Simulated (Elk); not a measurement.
# Dielectric function of rock-salt CaO with a bootstrap −α/q² kernel: the rise over the RPA at zero frequency and below the edge

The refractive index of calcium oxide in its transparent range follows from the real part of the dielectric function below the absorption edge. The random-phase approximation (RPA) leaves out the attraction between the excited electron and its hole, which moves absorption strength to lower energy and so raises the dielectric function there. A kernel $-\alpha/q^2$ mimics that attraction with a single number. How much does it add in CaO, at zero frequency and closer to the edge?

## From the Dyson equation to a closed form

We use atomic units and the limit $q\to0$; the crystal is cubic, so the dielectric function is a scalar. Let $\bar v$ be the Coulomb interaction without its long-range term $v_0=4\pi/q^2$. The response $\bar\chi$ obeys

$$\bar\chi=\chi_0+\chi_0(\bar v+f_{xc})\bar\chi,\qquad \varepsilon=1-v_0\bar\chi_{00}.$$

The first approximation is to let $f_{xc}=-\alpha/q^2$ act on the head alone, the element with both reciprocal-lattice vectors zero. The Dyson equation then gives, exactly for the head,

$$\frac{1}{\bar\chi_{00}}=\frac{1}{\bar\chi_{00}^{RPA}}-f_{xc},\qquad\text{or}\qquad \varepsilon-1=\frac{\varepsilon_{RPA}-1}{1-\dfrac{\alpha}{4\pi}(\varepsilon_{RPA}-1)}.$$

Local fields are still present, through $\varepsilon_{RPA}$. The second approximation is that $\alpha$ does not depend on frequency.

The bootstrap condition fixes the strength from the static response itself, $f_{xc}=\varepsilon^{-1}(0)/\chi_0(0)$. With $x=\varepsilon_{RPA}(0)-1$ and $x_0=\varepsilon_{IP}(0)-1$, where IP denotes independent particles,

$$\frac{\alpha}{4\pi}=\frac{1}{\varepsilon(0)\,x_0}.$$

Inserting this in the closed form gives

$$x_0\varepsilon^2-(x+x_0+xx_0)\,\varepsilon+x=0.$$

At $\varepsilon=1$ the left side equals $-xx_0$, so one root lies below one and the larger root is the physical one. The same equation can be arranged as

$$\varepsilon-\varepsilon_{RPA}=\frac{x}{x_0}\left(1-\frac1\varepsilon\right).$$

The static rise is therefore always less than $x/x_0$. If the difference between $x_0$ and $x$ is neglected in the kernel, the quadratic becomes $(\varepsilon-1)^2=\varepsilon x$, and the rise tends to one unit for large $\varepsilon$.

A bound exciton appears where the denominator of the closed form vanishes below the edge, at $\varepsilon_{RPA}(E)=1+4\pi/\alpha$. Since $\varepsilon_{RPA}$ increases steadily with energy in the transparent range, one static $\alpha$ can give one such pole at most, never a series.

## Numbers for CaO

| quantity | symbol | value | unit | origin |
| --- | --- | --- | --- | --- |
| origin of the cell | $\text{cell}$ | measured (diffraction) | – | structure |
| k-point mesh of the calculation | $\mathbf{k}$ | 12×12×12 | – | setting of the run |
| Lorentzian broadening of the spectrum | $\eta$ | 0.1 | eV | setting of the run |
| least direct gap on the mesh, scissors shift included | $E_g^{dir}$ | 5.687 | eV | computed [1] |
| scissors shift in both calculations | $\Delta$ | 0 | eV | chosen condition |
| static RPA dielectric constant with local fields | $\varepsilon_{RPA}(0)$ | 2.675 | – | computed [2] |
| photon energy below the edge | $E_b$ | 3.984 | eV | chosen condition |
| RPA ε₁ there | $\varepsilon_{RPA}(E_b)$ | 3.006 | – | computed [2] |
| static constant without local fields (independent particles) | $\varepsilon_{IP}(0)$ | 2.860 | – | computed [2] |

[1] Computed: Elk 11.2.3, DFT, mBJ, all-electron APW+lo, Dirac cores, scalar-relativistic bands, ground state.

[2] Computed: Elk 11.2.3, DFT, mBJ, all-electron APW+lo, Dirac cores, scalar-relativistic bands, linear-response TDDFT, optical limit.

The chosen photon energy is seven tenths of the computed least direct gap. The two static susceptibilities are

$$x=2.675-1=1.675,\qquad x_0=2.860-1=1.860.$$

With $x_0$ replaced by $x$, the static constant is

$$\varepsilon^{(1)}(0)=1+\frac x2+\sqrt{\frac{x^2}{4}+x}=1+\frac{1.675}{2}+\sqrt{2.376}=3.379.$$

Keeping $x_0$, the linear coefficient is

$$b=x+x_0+xx_0=1.675+1.860+1.675\times1.860=6.651,$$

and the larger root is

$$\varepsilon(0)=\frac{b+\sqrt{b^2-4xx_0}}{2x_0}=\frac{6.651+\sqrt{31.77}}{2\times1.860}=\frac{6.651+5.637}{2\times1.860}=3.303.$$

The static rise over the RPA follows:

$$\delta\varepsilon=3.303-2.675=0.628.$$

The rearranged equation confirms it: nine tenths for $x/x_0$, times seven tenths for $1-1/\varepsilon$, is about 0.63.

The strength of the kernel, dimensionless in atomic units, is

$$\alpha=\frac{4\pi}{\varepsilon(0)\,x_0}=\frac{4\pi}{3.303\times1.860}=2.05.$$

At $E_b=3.984$ eV the same $\alpha$ gives

$$\varepsilon(E_b)=1+\frac{3.006-1}{1-\dfrac{2.05\times(3.006-1)}{4\pi}}=1+\frac{2.006}{0.6728}=3.982.$$

The rise has grown to $3.982-3.006=0.976$, because an increase of $\varepsilon_{RPA}$ both enlarges the numerator and shrinks the denominator. With absorption neglected below the edge, the refractive index is

$$n(E_b)=\sqrt{3.982}=1.995.$$

A bound exciton would require

$$\varepsilon_c=1+\frac{4\pi}{\alpha}=1+\frac{4\pi}{2.05}=7.13.$$

At $E_b$ the RPA value is less than half of this, so the kernel produces no pole up to that energy. In a three-dimensional crystal $\varepsilon_{RPA}$ also stays finite at the band edge, so a weak enough kernel binds nothing at all.

## How far the head alone can be trusted

| quantity | model | reference value | unit | model less reference |
| --- | --- | --- | --- | --- |
| static constant, against the full matrix solution with the kernel on all reciprocal-lattice vectors | 3.303 | 3.237 (a) | – | +0.066 (+2.0 %) |
| static constant with ε₀ ≈ ε_RPA, same reference | 3.379 | 3.237 (a) | – | +0.14 (+4.4 %) |
| rise over the RPA | 0.628 | 0.562 (a) | – | +0.0660 (+11.7 %) |
| ε₁ below the edge | 3.982 | 3.871 (a) | – | +0.11 (+2.9 %) |

(a) Full calculation, as in [2].

The closed form raises the dielectric function by 23 per cent at zero frequency and by 32 per cent at $E_b$. The full matrix solution gives 21 and 29 per cent. Both use the bootstrap kernel and the same electronic structure, so the comparison tests the restriction to the head, not the bootstrap against a measured crystal. The 2.0 % miss in the static constant is also flattering, since most of that constant enters as the RPA input. The fair measure is the rise, which is 11.7 % too large.

Replacing $x_0$ by $x$ strengthens the kernel and about doubles the error in the static constant. Even in CaO, where local fields lower the susceptibility by only a tenth, the distinction is worth keeping.

The remaining error comes from the finite reciprocal-lattice vectors $\mathbf G$, but not from the effect that first suggests itself. There the attractive kernel weakens the local fields, which by itself would put the full result above the estimate. The elements coupling the head to finite $\mathbf G$ work the other way. To see this, let $X_{\mathbf G\mathbf G'}=-\sqrt{v_{\mathbf G}}\,\bar\chi_{\mathbf G\mathbf G'}\sqrt{v_{\mathbf G'}}$ be the static response with the head kernel included, so that $X_{00}=\varepsilon-1$. In the same symmetrised form the matrix kernel is $-\varepsilon^{-1}_{\mathbf G\mathbf G'}/x_0$, and restoring $v_0$ gives $\varepsilon^{-1}_{0\mathbf G}=-X_{0\mathbf G}/\varepsilon$. A lower $\varepsilon(0)$ also strengthens the kernel through the bootstrap condition, which takes back part of any fall and adds the term $(1-1/\varepsilon)^2$ to the denominator. To first order, the elements left out then change the result by

$$\Delta\varepsilon=\frac{1}{x_0+(1-1/\varepsilon)^2}\left[-2\left(1-\frac1\varepsilon\right)S+\sum_{\mathbf G,\mathbf G'\neq0}X_{0\mathbf G}\,\varepsilon^{-1}_{\mathbf G\mathbf G'}X_{\mathbf G'0}\right],\qquad S=\sum_{\mathbf G\neq0}|X_{0\mathbf G}|^2.$$

The second term in the bracket is the weakening of the local fields. It cannot exceed $S$, because static screening keeps the eigenvalues of $\varepsilon^{-1}$ below one. The first term therefore wins whenever $\varepsilon>2$, as in CaO, and to this order the full result lies lower, in agreement with the table.

The size is also reasonable. $S$ is of the order of the local-field reduction, $2.860-2.675=0.185$, which puts the size of the shift at very roughly 0.03 to 0.11. The actual miss of 0.066 falls inside that range.

The miss below the edge needs no separate cause. From $1/(\varepsilon-1)=1/(\varepsilon_{RPA}-1)-\alpha/4\pi$, a fixed excess in $\alpha$ produces an error proportional to $(\varepsilon-1)^2$. Between zero frequency and $E_b$ this factor grows by about 1.7, and so does the miss, from 0.066 to 0.11. At both energies, leaving out the finite vectors acts like one static kernel that is slightly too strong.

Wall times in the study that this comes from, which may hold more runs than are used here (Elk, mBJ, LAPW, CaO, 2 atoms, k-mesh 12×12×12), all on 4 threads of Arm Neoverse V2, shared host:

| run | local-field cutoff | runs | wall time |
| --- | --- | --- | --- |
| SCF | – | 1 | 37 s |
| – | 2.2 1/bohr | 2 | 2.2 min each |

[Starting structures of one or more of these runs were taken from the Crystallography Open Database.]
